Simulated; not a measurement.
# GaN (F-43m): Be_Ga, q = 0, part 2 of 2

One charge state (0) of a substitutional impurity in GaN (F-43m), run in a cell of 54 host atoms with 1 Ga taken out and 1 Be put in.

Plane-wave PAW DFT, r2SCAN; relaxation and single points of a defect supercell.

So far: Starting point; Geometry, r2SCAN.

## Step 3: Single point on the relaxed structure

Level of this step: plane-wave PAW DFT, r2SCAN; single point of a neutral defect supercell on the structure relaxed with r2SCAN; PAW set soft_1.

This run also reports how far each state near the gap is spread, and the spin density at the nuclei.

Input file q0_M1.point/input.yaml:

```yaml
crystal:
  checkpoint: "../q0_M1.relax.run"
  host: checkpoint
basis:
  ecutwfc: 500
  xc_grid: 2
hamiltonian:
  xc: r2scan
  pseudopotentials: { kind: paw, paw: { folder: soft_1 } }
kpoints:
  mp_grid: { grid: [2, 2, 2], shift: [0.5, 0.5, 0.5] }
magnetization:
  spin_polarized: true
  initial_magnetization: 1
  spin_locking: { lock_magnetization: hard }
scf:
  occupations: { method: fixed }
  max_iter: 100
output:
  forces: true
  eigenvalues: true
  charged_corrections:
    epsilon: 6.0
    static_epsilon: 10.56
    defect_position: [0.333333, 0.666667, 0.666667]
  eigenstates: { localisation: true }
  populations: true
  efg: {}
checkpoint:
  read: "../q0_M1.relax.run"
  write: "../q0_M1.point.run"
  compress: false
  write_wavefunctions: false
  write_every: 100000
```

Command:

```console
$ dft run input.yaml --threads 4 --pin off --max-ram 15073MiB --backend cpu --events-out ev --progress --plain --runs-dir out
```

Numbers of over 12 decimals in the logs are rounded to 6 here.

Log:

```text
[...]
crystal.checkpoint: the structure is that of <dir>, a `relax` run, at its step 5: its result, under r2scan at a charge of 0 e; 54 atoms read, 0 with a starting moment; crystal.structure_sha256 for this input is
[...]
Crystal: 54 atoms, lattice volume = 614.353 Å³
Basis set: ecut = 500 eV, 15593 PW (Γ), exchange–correlation on 144×144×144 points (8 copies of the dense FFT grid, shifted against one another)
Bands: 292, of which v1, the nominal top of the filled ones, is band 238 counted from 1 (237 counted from 0)
Symmetry: 1 space group operations
[...]
k-points: 4 of 8 (time reversal used)
[...]
Stability of the state it starts from, as read at its close in the collinear treatment: not read, because the mixer in use, unlike msr1, does not test its closes by its own steps (another_mixer); its run was given moments
Starting moments: Σ|m| = 1 μB on 54 of 54 sites; this step starts from the density that it was given
[...]
SCF iter   1: F=—  HF=-109063.871685 eV  |F-HF|=—  |Δ(HF+E_count)|=         —  Δρ=3.72e-7 (↑3.72e-7 ↓3.70e-7)  dr2=2.69e-9  dr2_τ=2.17e-11  dr2_m=1.34e-11  M=1.000 μB ∫|m|=1.247 μB  β_m=1.20  ethr=1.80e-12  ⟨swp⟩=3.0  Hψ=5752  notcnv=0
[...]
SCF iter   2: F=-109063.871685 eV  HF=-109063.871685 eV  |F-HF|=2.79e-9  |Δ(HF+E_count)|=   2.44e-9  Δρ=2.83e-7 (↑2.81e-7 ↓2.83e-7)  dr2=1.54e-9  dr2_τ=1.03e-11  dr2_m=7.42e-13  M=1.000 μB ∫|m|=1.247 μB  ethr=1.00e-12  ⟨swp⟩=2.0  Hψ=4257  notcnv=0
SCF 1 converged in 2 iterations: F = -109063.871685 eV  dr2 = 1.54e-9
[...]
this state was not tested for a lower state beside it, because the mixer in use, unlike msr1, does not test its closes by its own steps (another_mixer; see scf.mixing.algorithm and scf.lower_state_search)
SCF converged after 2 iterations
Magnetization: 1.0000 μB (238.0000 up, 237.0000 down)
Absolute magnetization: 1.2472 μB (∫|ρ↑−ρ↓|, with the PAW one-centre terms)
[...]
Per-site moments (μB) at R_I (Å): [(0.000628381, 0.803029), (0.020010, 0.803157), (0.000653365, 0.801780), [... 51 left out ...]
Free energy (F): -109063.871685 eV
[...]
Internal energy: -109063.871685 eV  (E = F + TS)
E sigma→0 (E₀):  -109063.871685 eV
Fermi energy:    9.177035 (↑ 9.092670, ↓ 9.177035) eV
[...]
--- Forces (eV/Å), atoms counted from 1 ---
  atom   1  Ga    -0.00120148     0.00117610     0.00151160
  atom   2  N      0.00052475    -0.00073643    -0.00249337
  [... 15 atoms left out ...]
  atom  18  N      0.00088796    -0.00327691    -0.00273449
  [... 2 atoms left out ...]
  atom  21  Ga     0.00164610     0.00112791     0.00225701
  [... 1 atom left out ...]
  atom  23  Ga     0.00240452     0.00085780     0.00232972
  [... 6 atoms left out ...]
  atom  30  N     -0.00738430     0.00339995    -0.00523025
  [... 2 atoms left out ...]
  atom  33  Ga     0.00165801     0.00260301     0.00212938
  atom  34  N     -0.00667386    -0.00695094     0.00326439
  atom  35  Be     0.01310855     0.00778722     0.00732506
  atom  36  N     -0.00640740    -0.00694460    -0.00733304
  [... 14 atoms left out ...]
  atom  51  Ga     0.00130322     0.00118843     0.00218125
  [... 1 atom left out ...]
  atom  53  Ga    -0.00184309     0.00452578     0.00207412
  [... 1 atom left out ...]
  max |Σ_I F_I| component: 7.68e-3 eV/Å
--- PAW observables at the nuclei: V_zz in 10²¹ V/m², potentials from the cell's mean, atoms counted from 1 ---
  [... 34 lines on atoms farther from the defect left out ...]
  atom  18  N  V_zz =    -0.999870   η = 0.2337   by run symmetry: allowed
            electrostatic potential = -517.761867 V   contact ρ = 1412.774286 e/Å³   contact ρ_s (e/Å³): all electrons +0.084425, valence +0.175915
  [... 4 lines on atoms farther from the defect left out ...]
  atom  21  Ga V_zz =    -2.025167   η = 0.8727   by run symmetry: allowed
[...]
atom  23  Ga V_zz =    -1.968186   η = 0.5231   by run symmetry: allowed
[...]
atom  30  N  V_zz =    -1.397803   η = 0.5247   by run symmetry: allowed
[...]
atom  33  Ga V_zz =    -2.627916   η = 0.6227   by run symmetry: allowed
[...]
atom  34  N  V_zz =    -1.328432   η = 0.5141   by run symmetry: allowed
[...]
atom  35  Be V_zz =    -0.086452   η = 0.6989   by run symmetry: allowed
[...]
atom  36  N  V_zz =    -2.158770   η = 0.1864   by run symmetry: allowed
[...]
atom  51  Ga V_zz =    +1.790580   η = 0.8716   by run symmetry: allowed
[...]
atom  53  Ga V_zz =    -1.700763   η = 0.6063   by run symmetry: allowed
[...]
--- Band table (eV; the first three rows and the last of 8) ---
[...]
[... further k-points left out ...]
--- Löwdin populations: 54 sites ---
  site symbol       q [e]    m [muB]
     0     Ga     12.1647    -0.0048
     1      N      5.7985     0.0264
  [... 15 atoms left out ...]
    17      N      5.9374     0.0860
  [... 2 atoms left out ...]
    20     Ga     12.1793    -0.0073
  [... 1 atom left out ...]
    22     Ga     12.1795    -0.0069
  [... 6 atoms left out ...]
    29      N      5.9457     0.0753
  [... 2 atoms left out ...]
    32     Ga     12.1791    -0.0077
    33      N      5.9442     0.0771
    34     Be      0.4367    -0.0036
    35      N      5.9565     0.0646
  [... 14 atoms left out ...]
    50     Ga     12.1796    -0.0074
  [... 1 atom left out ...]
    52     Ga     12.1799    -0.0071
  [... 1 atom left out ...]
  spilling = 0.002089 (of n_electrons = 475.000000)
```

Elapsed: 97 s, on 4 threads of Arm Neoverse V2, shared host; peak memory 4.7 GiB; 5.9 min of CPU time.

From eigenstates.tsv, first k-point; energies on the run's zero. The participation number counts the atoms that a state is spread over, of 54; bands count from 0.

```csv
spin,band,energy (eV),occupation,participation,largest share on,share
down,231,8.485,1.00,34.0,N18,0.05
down,232,8.497,1.00,30.6,N30,0.07
down,233,8.503,1.00,31.3,N18,0.08
down,234,8.714,1.00,35.9,N36,0.05
down,235,8.736,1.00,35.6,N36,0.05
down,236,9.177,1.00,32.9,N30,0.06
down,237,9.202,0.00,32.0,N18,0.07
down,238,12.059,0.00,53.0,N2,0.02
down,239,13.784,0.00,52.9,N24,0.02
down,240,13.829,0.00,50.2,Ga49,0.03
down,241,13.829,0.00,50.2,Ga19,0.03
up,232,8.409,1.00,34.9,N34,0.05
up,233,8.426,1.00,23.4,N36,0.12
up,234,8.625,1.00,36.2,N36,0.05
up,235,8.638,1.00,36.2,N36,0.05
up,236,9.077,1.00,34.1,N18,0.05
up,237,9.093,1.00,34.1,N30,0.05
up,238,12.033,0.00,53.1,N2,0.02
up,239,13.767,0.00,52.9,N54,0.02
up,240,13.824,0.00,50.2,Ga19,0.03
up,241,13.825,0.00,50.2,Ga49,0.03
up,242,13.896,0.00,49.7,Ga37,0.03
```

Löwdin populations of the atoms near the centre, and their excess over far atoms of the same element, which can also hold differences between inequivalent host sites (the log counts sites from 0):

```csv
atom,distance from the centre (Å),electrons,excess
Be35,0.02,0.437,-
N36,1.83,5.957,0.161
N34,1.83,5.944,0.149
N30,1.85,5.946,0.150
N18,1.85,5.937,0.142
Ga21,3.13,12.179,0.013
Ga51,3.13,12.180,0.013
Ga23,3.13,12.179,0.013
```

The largest moments in the atoms' spheres: N18 0.06, N34 0.06, N30 0.05, N36 0.05, N50 0.04, N42 0.04 μB.

Isotropic hyperfine couplings from the contact spin densities (Fermi contact term with core polarisation, no dipolar part), the largest:

```csv
atom,isotope,distance from the centre (Å),contact spin density (e/Å³),A (MHz)
Ga51,69Ga,3.13,-0.344,-54.8
Ga13,69Ga,3.15,-0.342,-54.6
Ga47,69Ga,3.14,-0.339,-54.0
Ga5,69Ga,3.14,-0.337,-53.7
Ga53,69Ga,3.13,-0.328,-52.2
Ga17,69Ga,3.14,-0.316,-50.4
Ga25,69Ga,3.15,-0.314,-50.0
Ga21,69Ga,3.13,-0.314,-50.0
Ga31,69Ga,3.14,-0.309,-49.2
Ga23,69Ga,3.13,-0.304,-48.5
```

From the caveats of place-levels on the r2SCAN run of this state at a 2×2×2 shifted mesh, each cut to its opening words:

- charge 0 (1 μB): filled levels lie above empty ones at the fixed electron count
- charge 0 (1 μB): flagged: stability check not made

## Step 4: Summary of results

```yaml
charge: 0
total_moment: 1.00 μB, locked in the input
energy_gained_in_the_first_finished_relaxation_of_this_state_as_set_up: 1.48 eV, from the randomly displaced start
largest_displacement_from_the_ideal_sites: 0.12 Å
neighbours_of_be35: N 1.81, N 1.84, N 1.84, N 1.86, Ga 3.12, Ga 3.13, Ga 3.13, Ga 3.13, Ga 3.13, Ga 3.14, Ga 3.14, Ga 3.14, Ga 3.14, Ga 3.14 Å
move_of_be35_off_its_site: 0.02 Å
states_at_the_filling_edge: highest filled above lowest empty
largest_moment_in_an_atom_s_sphere: 0.06 μB on N18
```

What this shows: At charge 0 the cell relaxes by 1.48 eV from its start (a figure that depends in part on that start) in its first finished relaxation; after the last one (r2SCAN) atoms stand up to 0.12 Å from the ideal sites. place-levels (r2SCAN) holds charge 0 at 1 μB, and puts (+1/0) at 0.00 eV (with band filling) and (0/−1) at 0.07 eV above the valence top, with a gap of 2.17 eV. The energy fell by 1.482 eV from the randomly displaced start; against the sites as typed, N36 ends farthest off, by 0.12 Å, once the mean shift is taken out. Under r2SCAN at a 2×2×2 shifted mesh, the highest filled level lies above the lowest empty one, over k-points or spin channels, which fixed occupations don't describe. Under r2SCAN the spin or a carrier reads as spread out; as far as it is, those hyperfine couplings shrink as the cell grows and aren't those of a centre alone. Keep in mind: r2SCAN makes the gap too small and tends to spread out bound carriers.

[Logs are printed without paths, hosts, clocks, repeated set-up lines and the standing remarks that a program may print on its own settings, such as how far it seeks lower states.]

[Hosts, paths, dates, database ids (printed as entryN), source tags and the programs' standing remarks are cut or masked in the printed files.]

[A defect's name tells the site on which it was built; relaxed atoms can leave that site.]

[For some hosts the program warned that the k-mesh of the response run may be too coarse for force constants and the static dielectric constant; such warnings are not shown here.]
